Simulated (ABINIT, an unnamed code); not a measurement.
CaF2 (Fluorite), treated twice.

```cif
data_structure
_symmetry_space_group_name_H-M 'P 1'
_symmetry_Int_Tables_number 1
_cell_length_a 3.8622
_cell_length_b 3.8622
_cell_length_c 3.8622
_cell_angle_alpha 60.000
_cell_angle_beta 60.000
_cell_angle_gamma 60.000
_cell_volume 40.74
loop_
_atom_site_label
_atom_site_type_symbol
_atom_site_fract_x
_atom_site_fract_y
_atom_site_fract_z
_atom_site_occupancy
Ca1 Ca 0.00000 0.00000 0.00000 1
F2 F 0.25000 0.25000 0.25000 1
F3 F 0.75000 0.75000 0.75000 1
```

The cell and positions come from the Crystallography Open Database and are kept as given unless a step says otherwise.

The first (ABINIT, G0W0 on PBE, norm-conserving files, 6×6×6 mesh, 161 bands, screening to 212.2 eV, Godby-Needs plasmon pole) moved the gap on the mesh from 7.33 eV to 10.34 eV.

Question: What gap does the second give (unnamed code, G0W0 on PBE, PAW, 6×6×6 mesh, 161 bands, screening to 212.25 eV, contour deformation)?

10.43 eV, that is +0.09 eV from the first. The starting gaps already differ by −0.03 eV, and the corrections by +0.12 eV.

In the G0W0 run levels were corrected at 2 k points alone, so a gap called «on the mesh» is the least over those, and an edge elsewhere would be missed.

Measured cost of this study's runs, whether or not they are used above (PBE, CaF2, 3 atoms, k-mesh 6×6×6), on shared hosts:

| program | run | cutoff | bands | empty bands | screening cutoff | frequencies | hardware | wall time |
| --- | --- | --- | --- | --- | --- | --- | --- | --- |
| unnamed code | G0W0 | 420 eV | – | 149 | 212.2 eV | contour deformation | 4 threads of Intel Xeon Platinum 8259CL at 2.50GHz (Skylake/Cascade Lake) | 62 s |

Each time is that of one step. Some steps read the files of earlier runs, which need not all be listed here.

[Paths, hosts, dates, memory and timing lines, banners, echoed tables and standing remarks are left out of the program output.]

[Logs are printed without paths, hosts, clocks, repeated set-up lines and the standing remarks that a program may print on its own settings, such as how far it seeks lower states.]

[Runs of the session that timed out or met a known fault of the program may be left out.]

[Hosts, paths, dates, database ids (printed as entryN), source tags and the programs' standing remarks are cut or masked in the printed files.]

[G0W0 gaps are taken among the corrected bands and points alone; a level outside them can change the order at an edge.]

[Where the unnamed code stands beside ABINIT at settings called matched, ABINIT's density can come from a denser mesh and the files from another edition; pairs whose starting gaps differed by over 0.03 eV were left out, so agreement reads better than it is.]
